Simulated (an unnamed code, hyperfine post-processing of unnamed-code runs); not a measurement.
**Fermi-contact shifts in K3Mn2F7**

How far does Mn shift the 19F and 39K resonances of K3Mn2F7 at 330 K?

Calculated with the unnamed code; DFT, PBEsol+U, plane-wave PAW, default files (PAW set soft_2), collinear spin, scalar-relativistic.

### Step 1. The starting structure

Symmetry: I4/mmm, No. 139, tetragonal system. Conventional cell: a = 4.174 Å, b = 4.174 Å, c = 21.474 Å, α = 90.00°, β = 90.00°, γ = 90.00°. Nearest to Mn lie 6 F at 2.09 to 2.12 Å. Nearest to K lie 12 F at 2.94 to 2.95 Å. Nearest to K lie 9 F at 2.55 to 2.96 Å. Nearest to F lie 1 Mn at 2.09 Å and 5 K at 2.55 to 2.96 Å. F has 2 Mn at 2.09 Å and 4 K at 2.82 to 2.94 Å nearest. Nearest to F lie 2 Mn at 2.12 Å and 4 K at 2.95 Å. Farther neighbours and most contacts between anions are not listed.

Structure file:

```cif
data_structure
_symmetry_space_group_name_H-M 'P 1'
_symmetry_Int_Tables_number 1
_cell_length_a 11.1354
_cell_length_b 11.1354
_cell_length_c 11.1354
_cell_angle_alpha 158.396
_cell_angle_beta 158.396
_cell_angle_gamma 30.740
_cell_volume 187.06
loop_
_atom_site_label
_atom_site_type_symbol
_atom_site_fract_x
_atom_site_fract_y
_atom_site_fract_z
_atom_site_occupancy
Mn1 Mn 0.90142 0.90142 0.00000 1
Mn2 Mn 0.09858 0.09858 0.00000 1
K3 K 0.50000 0.50000 0.00000 1
K4 K 0.68515 0.68515 0.00000 1
K5 K 0.31485 0.31485 0.00000 1
F6 F 0.80406 0.80406 0.00000 1
F7 F 0.19594 0.19594 0.00000 1
F8 F 0.59652 0.09652 0.50000 1
F9 F 0.09652 0.59652 0.50000 1
F10 F 0.40348 0.90348 0.50000 1
F11 F 0.90348 0.40348 0.50000 1
F12 F 0.00000 0.00000 0.00000 1
```

The cell is a computed entry of the Materials Project; it need not be the form that is stable at ambient conditions. The atoms were relaxed beforehand at this level of theory at fixed cell, with all moments parallel.

### Step 2. All moments parallel

With all Mn moments parallel, the spin density at each nucleus is that of the fully magnetised paramagnet. A Hubbard U holds the open shell closer to the ion than the plain functional does, which changes how much spin reaches the ligands.

input.yaml reads:

```yaml
crystal:
  lattice:
    - [-2.08698246, 2.08698246, 10.73710489]
    - [2.08698246, -2.08698246, 10.73710489]
    - [2.08698246, 2.08698246, -10.73710489]
  atoms:
    - { symbol: Mn, position: [0.901424673, 0.901424673, 0.0], spin: 5.0 }
    - { symbol: Mn, position: [0.098575327, 0.098575327, 0.0], spin: 5.0 }
    - { symbol: K, position: [0.5, 0.5, 0.0] }
    - { symbol: K, position: [0.6851455213, 0.6851455213, 0.0] }
    - { symbol: K, position: [0.3148544787, 0.3148544787, 0.0] }
    - { symbol: F, position: [0.8040587554, 0.8040587554, 0.0] }
    - { symbol: F, position: [0.1959412446, 0.1959412446, 0.0] }
    - { symbol: F, position: [0.5965212313, 0.0965212313, 0.5] }
    - { symbol: F, position: [0.0965212313, 0.5965212313, 0.5] }
    - { symbol: F, position: [0.4034787687, 0.9034787687, 0.5] }
    - { symbol: F, position: [0.9034787687, 0.4034787687, 0.5] }
    - { symbol: F, position: [0.0, 0.0, 0.0] }
magnetization:
  spin_polarized: true
kpoints:
  mp_grid: { grid: [7, 7, 7] }
scf:
  lower_state_search: "off"
  occupations: { method: fermi_dirac, width: 0.02 }
hamiltonian:
  xc: pbesol
  hubbard: [{ species: Mn, l: d, u_eff: 3.9 }]
output:
  efg:
    contact_densities: true
    quadrupole_moments_barn: { Mn: 0.33, K: 0.0603 }
  forces: false
  write_density: true
  write_potential: true
  elf: true
  volumetric_format: npy
```

On the command line:

```
$ dft run input.yaml --threads 4 --pin off --max-ram 8192MiB --backend cpu --events-out ev --progress --plain --runs-dir out
```

Numbers of over 12 decimals in the logs are rounded to 6 here.

Output:

```text
[a pick of lines, long numbers rounded; other set-up, energy and force rows are left out]
Functional definition: PBEsol
Crystal: 12 atoms, lattice volume = 187.062 Å³
Basis set: ecut = 420 eV, 3607 PW (Γ), FFT grids on a1−a2, a2, a1+a3
Symmetry: 16 space group operations
Magnetic group: BNS 139.531 (UNI 1191), of the structure as read, at distance tolerance 5.7e-5 Å
k-points: 40 of 343
Functional: x = pbesol(κ = 0.804, μ = 0.123457), c = pbesol(β = 0.046)
SCF iter   1: F=—  HF=-17930.387011 eV  |F-HF|=—  |Δ(HF+E_count)|=         —  Δρ=3.50e-1 (↑1.74e-1 ↓3.50e-1)  dr2=4.92e2  dr2_m=2.39e1  M=3.989 μB ∫|m|=4.273 μB  β_m=0.30  ethr=3.10e-3  ⟨swp⟩=8.0  Hψ=24155  notcnv=0  defer=67
preconditioner: auto → Kerker (q_TF=auto, 2.482 Å⁻¹)  [metal: Δε(μ)=0.005 eV  Ē_g=13.211 eV  σ=0.020 eV  W_gap=0.06  n_scr=52 (ndim 8)  ℏωp=24.9 eV  f_vac=0.042  D(μ)=16.13/eV (n_scr^D=204)]
SCF iter   2: F=—  HF=-17903.215875 eV  |F-HF|=—  |Δ(HF+E_count)|=    2.72e1  Δρ=6.24e-2 (↑6.24e-2 ↓5.65e-2)  dr2=1.61e1  dr2_m=1.01e-1  M=10.000 μB ∫|m|=10.000 μB  β_m=0.30  ethr=3.10e-3  ⟨swp⟩=5.9  Hψ=18994  notcnv=0  defer=617
preconditioner: auto → Resta (q_TF=auto, 2.482 Å⁻¹)  ε∞=3.6  [insulator: Δε(μ)=0.646 eV  Ē_g=15.198 eV  σ=0.020 eV  W_gap=1.00  n_scr=52 (ndim 8)  ℏωp=24.6 eV  f_vac=0.046  D(μ)=0.00/eV (n_scr^D=0)  ε∞_Penn≈3.6]
SCF iter   3: F=—  HF=-17899.461726 eV  |F-HF|=—  |Δ(HF+E_count)|=    3.75e0  Δρ=3.16e-2 (↑3.09e-2 ↓3.16e-2)  dr2=5.24e0  dr2_m=7.75e-2  M=10.000 μB ∫|m|=10.002 μB  β_m=0.30  ethr=3.10e-3  ⟨swp⟩=4.0  Hψ=12539  notcnv=0  defer=648
SCF iter   4: F=—  HF=-17898.538584 eV  |F-HF|=—  |Δ(HF+E_count)|=   9.23e-1  Δρ=1.75e-2 (↑1.47e-2 ↓1.75e-2)  dr2=1.69e0  dr2_m=8.29e-2  M=10.000 μB ∫|m|=10.002 μB  β_m=0.46  ethr=3.10e-3  ⟨swp⟩=3.5  Hψ=10889  notcnv=0  defer=622
SCF iter   5: F=—  HF=-17898.511538 eV  |F-HF|=—  |Δ(HF+E_count)|=   2.70e-2  Δρ=6.64e-3 (↑5.71e-3 ↓6.64e-3)  dr2=2.75e-1  dr2_m=2.00e-2  M=10.000 μB ∫|m|=10.005 μB  β_m=0.66  ethr=1.60e-3  ⟨swp⟩=3.2  Hψ=10432  notcnv=0  defer=622
SCF iter   6: F=—  HF=-17898.556367 eV  |F-HF|=—  |Δ(HF+E_count)|=   4.48e-2  Δρ=1.96e-3 (↑1.96e-3 ↓1.64e-3)  dr2=1.89e-2  dr2_m=3.36e-4  M=10.000 μB ∫|m|=10.008 μB  β_m=0.75  ethr=2.59e-4  ⟨swp⟩=4.5  Hψ=11095  notcnv=0  defer=622
SCF iter   7: F=—  HF=-17898.560494 eV  |F-HF|=—  |Δ(HF+E_count)|=   4.13e-3  Δρ=1.06e-3 (↑1.06e-3 ↓1.02e-3)  dr2=4.77e-3  dr2_m=4.74e-5  M=10.000 μB ∫|m|=10.008 μB  β_m=0.69  ethr=1.78e-5  ⟨swp⟩=4.6  Hψ=10265  notcnv=0  defer=622
SCF iter   8: F=—  HF=-17898.560790 eV  |F-HF|=—  |Δ(HF+E_count)|=   2.96e-4  Δρ=2.85e-4 (↑2.85e-4 ↓2.55e-4)  dr2=3.93e-4  dr2_m=2.15e-6  M=10.000 μB ∫|m|=10.008 μB  β_m=0.84  ethr=4.50e-6  ⟨swp⟩=2.4  Hψ=10517  notcnv=0  defer=611
SCF iter   9: F=—  HF=-17898.561364 eV  |F-HF|=—  |Δ(HF+E_count)|=   5.74e-4  Δρ=1.99e-4 (↑1.99e-4 ↓1.87e-4)  dr2=1.46e-4  dr2_m=3.79e-6  M=10.000 μB ∫|m|=10.008 μB  β_m=0.74  ethr=3.71e-7  ⟨swp⟩=2.7  Hψ=9092  notcnv=0  defer=601
SCF iter  10: F=—  HF=-17898.561379 eV  |F-HF|=—  |Δ(HF+E_count)|=   1.50e-5  Δρ=3.82e-5 (↑3.82e-5 ↓3.52e-5)  dr2=8.36e-6  dr2_m=1.12e-7  M=10.000 μB ∫|m|=10.008 μB  β_m=0.79  ethr=1.37e-7  ⟨swp⟩=2.1  Hψ=8552  notcnv=0  defer=601
SCF iter  11: F=—  HF=-17898.561713 eV  |F-HF|=—  |Δ(HF+E_count)|=   3.34e-4  Δρ=1.32e-5 (↑1.32e-5 ↓1.09e-5)  dr2=9.83e-7  dr2_m=3.25e-8  M=10.000 μB ∫|m|=10.008 μB  β_m=0.90  ethr=7.89e-9  ⟨swp⟩=2.0  Hψ=8181  notcnv=0  defer=601
SCF iter  12: F=—  HF=-17898.561716 eV  |F-HF|=—  |Δ(HF+E_count)|=   2.85e-6  Δρ=1.04e-5 (↑1.04e-5 ↓1.00e-5)  dr2=5.77e-7  dr2_m=2.03e-9  M=10.000 μB ∫|m|=10.008 μB  β_m=0.78  ethr=9.27e-10  ⟨swp⟩=2.0  Hψ=7959  notcnv=0  defer=601
SCF iter  13: F=—  HF=-17898.561716 eV  |F-HF|=—  |Δ(HF+E_count)|=   2.39e-7  Δρ=4.34e-6 (↑4.25e-6 ↓4.34e-6)  dr2=1.01e-7  dr2_m=1.21e-10  M=10.000 μB ∫|m|=10.008 μB  β_m=0.73  ethr=5.45e-10  ⟨swp⟩=2.0  Hψ=8031  notcnv=0  defer=601
SCF iter  14: F=-17898.561716 eV  HF=-17898.561716 eV  |F-HF|=4.57e-9  |Δ(HF+E_count)|=   1.01e-7  Δρ=1.81e-6 (↑1.81e-6 ↓8.42e-7)  dr2=8.42e-9  dr2_m=8.89e-10  M=10.000 μB ∫|m|=10.008 μB  ethr=9.43e-11  ⟨swp⟩=12.3  Hψ=23545  notcnv=0
SCF 1 converged in 14 iterations: F = -17898.561716 eV  dr2 = 8.42e-9
SCF converged after 14 iterations
Magnetization: 10.0000 μB (58.0000 up, 48.0000 down)
Absolute magnetization: 10.0081 μB (∫|ρ↑−ρ↓|, with the PAW one-centre terms)
Per-site moments (μB) at R_I (Å): [(4.191833, 0.861073), (4.191833, 0.861073), (0.000646063, 1.213315), (0.00105232, 1.053347), (0.00105232, 1.053347), (0.031522, 0.862478), (0.031522, 0.862478), (0.054834, 0.861073), (0.054834, 0.861073), (0.054834, 0.861073), (0.054834, 0.861073), (0.051596, 0.873191)]
Free energy (F): -17898.561716 eV
Fermi energy:    6.860018 eV
--- PAW observables at the nuclei: V_zz in 10²¹ V/m², potentials from the cell's mean, atoms counted from 1 ---
  atom   1  Mn V_zz =    -0.449715   η = 0.0000   by run symmetry: allowed   C_q = -3.5884 MHz
            electrostatic potential = -3025.516679 V   contact ρ = 87571.146419 e/Å³   contact ρ_s (e/Å³): all electrons -4.576209, valence +5.494961
  atom   2  Mn V_zz =    -0.449715   η = 0.0000   by run symmetry: allowed   C_q = -3.5884 MHz
            electrostatic potential = -3025.516679 V   contact ρ = 87571.146419 e/Å³   contact ρ_s (e/Å³): all electrons -4.576209, valence +5.494961
  atom   3  K  V_zz =    +0.310772   η = 0.0000   by run symmetry: allowed   C_q = +0.4531 MHz
            electrostatic potential = -2064.875589 V   contact ρ = 34664.781847 e/Å³   contact ρ_s (e/Å³): all electrons -0.014921, valence -0.014133
  atom   4  K  V_zz =    -1.436429   η = 0.0000   by run symmetry: allowed   C_q = -2.0944 MHz
            electrostatic potential = -2065.002562 V   contact ρ = 34664.968341 e/Å³   contact ρ_s (e/Å³): all electrons +0.014783, valence +0.015461
  atom   5  K  V_zz =    -1.436429   η = 0.0000   by run symmetry: allowed   C_q = -2.0944 MHz
            electrostatic potential = -2065.002562 V   contact ρ = 34664.968341 e/Å³   contact ρ_s (e/Å³): all electrons +0.014783, valence +0.015461
  atom   6  F  V_zz =    +3.088583   η = 0.0000   by run symmetry: allowed
            electrostatic potential = -736.773891 V   contact ρ = 3109.268177 e/Å³   contact ρ_s (e/Å³): all electrons +0.386861, valence +0.466289
  atom   7  F  V_zz =    +3.088583   η = 0.0000   by run symmetry: allowed
            electrostatic potential = -736.773891 V   contact ρ = 3109.268177 e/Å³   contact ρ_s (e/Å³): all electrons +0.386861, valence +0.466289
  atom   8  F  V_zz =    +6.062655   η = 0.0685   by run symmetry: allowed
            electrostatic potential = -736.098840 V   contact ρ = 3109.104358 e/Å³   contact ρ_s (e/Å³): all electrons +0.929706, valence +1.075418
  atom   9  F  V_zz =    +6.062655   η = 0.0685   by run symmetry: allowed
            electrostatic potential = -736.098840 V   contact ρ = 3109.104358 e/Å³   contact ρ_s (e/Å³): all electrons +0.929706, valence +1.075418
  atom  10  F  V_zz =    +6.062655   η = 0.0685   by run symmetry: allowed
            electrostatic potential = -736.098840 V   contact ρ = 3109.104358 e/Å³   contact ρ_s (e/Å³): all electrons +0.929706, valence +1.075418
  atom  11  F  V_zz =    +6.062655   η = 0.0685   by run symmetry: allowed
            electrostatic potential = -736.098840 V   contact ρ = 3109.104358 e/Å³   contact ρ_s (e/Å³): all electrons +0.929706, valence +1.075418
  atom  12  F  V_zz =    +6.127049   η = 0.0000   by run symmetry: allowed
            electrostatic potential = -736.352721 V   contact ρ = 3109.192798 e/Å³   contact ρ_s (e/Å³): all electrons +0.882939, valence +1.019619
--- Band table (eV; the first three rows and the last of 80) ---
  k-point 0 ↑: bands = ["-74.5866", "-74.5866", "-43.4970", "-43.4970", "-43.4969", "-43.4969", "-43.4674", "-43.4664", "-23.5446", "-23.4668", "-23.4402", "-17.6453", "-17.6303", "-17.3486", "-17.3452", "-17.0468", "-16.4854", "-16.4767", "-7.1233", "-7.0783", "-7.0783", "-7.0760", "-7.0441", "-7.0441", "-6.9744", "-6.9744", "-6.9346", "-0.7325", "-0.1468", "-0.1468", "-0.0666", "-0.0666", "0.4769", "0.5156", "0.922 [...]
  k-point 1 ↑: bands = ["-74.5866", "-74.5866", "-43.4975", "-43.4975", "-43.4975", "-43.4974", "-43.4674", "-43.4663", "-23.5404", "-23.4604", "-23.4388", "-17.5948", "-17.5776", "-17.3483", "-17.3445", "-17.0515", "-16.4874", "-16.4808", "-7.1363", "-7.0957", "-7.0925", "-7.0666", "-7.0494", "-7.0208", "-6.9920", "-6.9843", "-6.9476", "-0.7333", "-0.4575", "-0.3994", "-0.3837", "-0.3449", "0.2676", "0.4148", "0.538 [...]
  k-point 2 ↑: bands = ["-74.5866", "-74.5865", "-43.4986", "-43.4986", "-43.4986", "-43.4986", "-43.4673", "-43.4662", "-23.5316", "-23.4463", "-23.4361", "-17.4726", "-17.4546", "-17.3459", "-17.3409", "-17.0623", "-16.4872", "-16.4861", "-7.1708", "-7.1417", "-7.1178", "-7.1135", "-7.0765", "-7.0261", "-7.0171", "-7.0162", "-6.9664", "-1.0733", "-1.0722", "-0.9261", "-0.9084", "-0.6899", "-0.1221", "-0.0215", "-0. [...]
  k-point 39 ↓: bands = ["-69.5339", "-69.5338", "-38.5369", "-38.5368", "-38.5359", "-38.5358", "-38.5077", "-38.5057", "-23.5415", "-23.4628", "-23.4374", "-17.4846", "-17.4472", "-17.1291", "-17.1264", "-16.8866", "-16.3975", "-16.3837", "-7.1329", "-7.0855", "-7.0739", "-7.0576", "-7.0448", "-7.0249", "-6.9834", "-6.9719", "-6.9407", "-0.0280", "0.0633", "0.1631", "0.2245", "0.3501", "0.7176", "1.0406", "1.2766", [...]
Occupation matrices written to <dir>
```

Run time: 30 s. Hardware: 4 threads of Arm Neoverse V1, shared host; peak memory 1.2 GiB.

The cell holds 10.00 μB on 2 Mn, so S = 2.50. The contact field is B = (2μ₀/3) μB ρ_s, 7.769 T for 1 e/Å³, and A_iso = γB/(2πS) sums over all ions. The valence part leaves out the polarisation of the shells that the files keep in the core (H has none; for Li and Na most or all inner electrons count as valence):

```csv
site,atom,atoms in cell,links to Mn,field (T),valence part (T),A_iso (MHz)
F(1),6,2,bonded to 1 Mn at 2.09 Å,3.01,3.62,48.2
F(2),8,4,bonded to 2 Mn at 2.09 Å,7.22,8.36,116
F(3),12,1,bonded to 2 Mn at 2.12 Å,6.86,7.92,110
K(1),3,1,8 Mn through links of 90° (24),-0.116,-0.110,-0.0922
K(2),4,2,5 Mn through links of 86 to 89° (12) and 180° (1),0.115,0.120,0.0914
```

### Step 3. Spin flips

Above the ordering point the moments are not free: their couplings set the Weiss constant, which scales every shift. Reversing one ion measures these couplings, and shows at once how much of each shift that ion sends.

Edit input.yaml of step 2 so:

```diff
@@ -6,4 +6,4 @@
   atoms:
-    - { symbol: Mn, position: [0.901424673, 0.901424673, 0.0], spin: 5.0 }
-    - { symbol: Mn, position: [0.098575327, 0.098575327, 0.0], spin: 5.0 }
+    - { symbol: Mn, position: [0.901424673, 0.901424673, 0.0], spin: -4.2 }
+    - { symbol: Mn, position: [0.098575327, 0.098575327, 0.0], spin: 4.2 }
     - { symbol: K, position: [0.5, 0.5, 0.0] }
@@ -33,5 +33 @@
   forces: false
-  write_density: true
-  write_potential: true
-  elf: true
-  volumetric_format: npy
```

Output:

```text
[a pick of lines, long numbers rounded; other set-up, energy and force rows are left out]
[...]
atom   1  Mn V_zz =    -0.461956   η = 0.0000   by run symmetry: allowed   C_q = -3.6861 MHz
[...]
atom   2  Mn V_zz =    -0.461957   η = 0.0000   by run symmetry: allowed   C_q = -3.6861 MHz
[...]
atom   3  K  V_zz =    +0.312808   η = 0.0000   by run symmetry: allowed   C_q = +0.4561 MHz
[...]
atom   4  K  V_zz =    -1.434895   η = 0.0000   by run symmetry: allowed   C_q = -2.0921 MHz
[...]
atom   5  K  V_zz =    -1.434895   η = 0.0000   by run symmetry: allowed   C_q = -2.0921 MHz
[...]
atom   6  F  V_zz =    +3.077669   η = 0.0000   by run symmetry: allowed
[...]
atom   7  F  V_zz =    +3.077669   η = 0.0000   by run symmetry: allowed
[...]
atom   8  F  V_zz =    +6.088859   η = 0.0689   by run symmetry: allowed
[...]
atom   9  F  V_zz =    +6.088859   η = 0.0689   by run symmetry: allowed
[...]
atom  10  F  V_zz =    +6.088859   η = 0.0689   by run symmetry: allowed
[...]
atom  11  F  V_zz =    +6.088859   η = 0.0689   by run symmetry: allowed
[...]
atom  12  F  V_zz =    +6.205023   η = 0.0000   by run symmetry: allowed
[...]
Occupation matrices written to <dir>
```

The job ended after 51 s (4 threads; peak memory 1.2 GiB; 3.3 min of CPU time).

The parallel state has -17898.5617 eV at zero smearing. Each flip reverses one ion with all its periodic images. It gives an energy and, by half the change of the contact field, the share of that set of ions in each shift at 330 K (ppm; atoms of one site can get unlike shares):

```csv
atom reversed,energy (eV),change (meV),F(1),F(2),F(3),K(1),K(2)
Mn1,-17898.5715,-9.8,31 / 14200,282 / 34000,16300,-275,-403 / 949
```

In mean-field theory Θ = ΔE (S + 1) / (6 S k_B): Θ = -26 K. Couplings between an ion and its own images are missing, and in this cell images lie no farther than 1.2 times the shortest distance between magnetic ions, so couplings that may matter are lost and this Θ is not relied on. Θ = 0 is used for the shifts.

### Step 4. Cost against result

Spin transfer to the ligands hangs on how far the functional delocalises the open shell, so other levels show how much the fields depend on it.

Contact fields (T) with all moments parallel; times on 4 threads of Arm Neoverse V1, shared host. PBE0 ran on a 5×5×5 mesh, against 7×7×7 for the first row.

```csv
level,moment (μB),time,F(1),F(2),F(3),K(1),K(2)
PBEsol +U Mn 3.9 eV,10.00,30 s,3.01,7.22,6.86,-0.116,0.115
PBEsol +U Mn 5 eV,10.00,34 s,2.88,6.89,6.54,-0.0950,0.114
PBEsol,10.00,36 s,3.52,8.57,8.16,-0.195,0.139
PBE0,10.00,3.1 min,3.35,7.70,7.32,-0.256,-0.0271
```

### Step 5. Scaling to the paramagnet

The shift is δ = B · g μB (S + 1) / (3 k_B (T − Θ)) with g = 2; at 330 K and Θ = 0 K one tesla gives 4749 ppm. The anisotropy is a sum over point dipoles on the Mn ions, scaled alike; on atoms bound to Mn, spin in their own p shell adds an anisotropy that this leaves out.

```csv
site,nucleus,δ_iso (ppm),with the calculated Θ,reduced anisotropy (ppm),asymmetry
F(1),19F,14300,13200,5180,0.00
F(2),19F,34300,31800,9330,0.09
F(3),19F,32600,30200,8180,0.00
K(1),39K,-551,-510,-472,0.00
K(2),39K,545,505,388,0.00
```

The reduced anisotropy is δ_zz − δ_iso, with zz the principal value farthest from δ_iso. The Weiss constant adds its own doubt: exchange couplings from semilocal functionals with a U can miss even their sign, and a Θ lower by 100 K would lower every shift by 23 %.

### Step 6. A run that failed

One trial run was spoilt on purpose (spin-orbit coupling on scalar files).

Edit input.yaml of step 3 so:

```diff
@@ -6,4 +6,4 @@
   atoms:
-    - { symbol: Mn, position: [0.901424673, 0.901424673, 0.0], spin: -4.2 }
-    - { symbol: Mn, position: [0.098575327, 0.098575327, 0.0], spin: 4.2 }
+    - { symbol: Mn, position: [0.901424673, 0.901424673, 0.0], spin: 5.0 }
+    - { symbol: Mn, position: [0.098575327, 0.098575327, 0.0], spin: 5.0 }
     - { symbol: K, position: [0.5, 0.5, 0.0] }
@@ -20,2 +20,3 @@
   spin_polarized: true
+  spin_orbit: true
 kpoints:
@@ -25,2 +26,3 @@
   occupations: { method: fermi_dirac, width: 0.02 }
+  max_iter: 80
 hamiltonian:
@@ -28,2 +30,3 @@
   hubbard: [{ species: Mn, l: d, u_eff: 3.9 }]
+  pseudopotentials: { kind: nc }
 output:
@@ -32,2 +35,2 @@
     quadrupole_moments_barn: { Mn: 0.33, K: 0.0603 }
-  forces: false
+  forces: true
```

Output:

```text
Error: 3 input errors — fix all and re-run
  1. inconsistent input (magnetization.spin_orbit, magnetization.noncollinear): true requires noncollinear: true — spin–orbit coupling acts on 2-spinor wavefunctions; set both flags
  2. inconsistent input (magnetization.spin_orbit, hamiltonian.pseudopotentials.kind): true requires a fully-relativistic hamiltonian.pseudopotentials.kind (nc_fr or paw_fr), or kind: all_electron without datasets and paw, which then solves Dirac's equation on LAPW. paw_fr resolves this project's PAW files (source: dft) by j as it reads them
```

Wall time 0.02 s (4 threads); peak memory 0.032 GiB.

The program refused it. It gives no fields.

### Step 7. What came out

```yaml
spin_of_mn: 2.50
weiss_constant_mean_field_rough_not_used: -26 K
19f_contact_shift_at_330_k_theta_0_k: 14300, 34300, 32600 ppm
39k_contact_shift_at_330_k_theta_0_k: -551, 545 ppm
```

At 330 K the Mn moments shift 19F on F(1) by 14300 ppm, 19F on F(2) by 34300 ppm, 19F on F(3) by 32600 ppm, 39K on K(1) by -551 ppm and 39K on K(2) by 545 ppm, scaled with a pure Curie law. No measured Weiss constant is at hand, and the one from single flips is too rough to scale with, so the shifts are given for a pure Curie law; each 30 K of Θ would move them by about 9 %. The flip reverses only 1 of the 5 nearest couplings; if all are alike and farther ones are small, Θ would be near -132 K, and at 330 K every shift would be 0.71 times the value at Θ = 0. The calculated Θ of -26 K would multiply them by 0.93. Over the levels shown that keep the moment, the field at F(1) runs from 2.88 T (PBEsol +U Mn 5 eV) to 3.52 T (PBEsol); among the sites in the table it changes sign at K(2). On K(2) the levels differ even in sign, so neither size nor sign of that shift is settled. 1 further run of this session (trial settings, or flips that did not finish) is not shown. The shift of K(1) is negative: the spin density at the nucleus is opposite to the Mn moments, the mark of spin polarisation outweighing delocalisation. All this holds only well above the ordering temperature and the strongest exchange, neither of which is computed. The orbital (chemical) shift and the pseudocontact shift from g anisotropy are not included. For anions bound to the magnetic ion the point-dipole anisotropy lacks the spin in their own p orbitals, and their lines are broad and relax fast. The dipole sum is for a spherical crystallite; bulk susceptibility, which broadens real lines, and quadrupolar couplings are left out.

[Logs are printed without paths, hosts, clocks, repeated set-up lines and the standing remarks that a program may print on its own settings, such as how far it seeks lower states.]

[Hosts, paths, dates, database ids (printed as entryN), source tags and the programs' standing remarks are cut or masked in the printed files.]
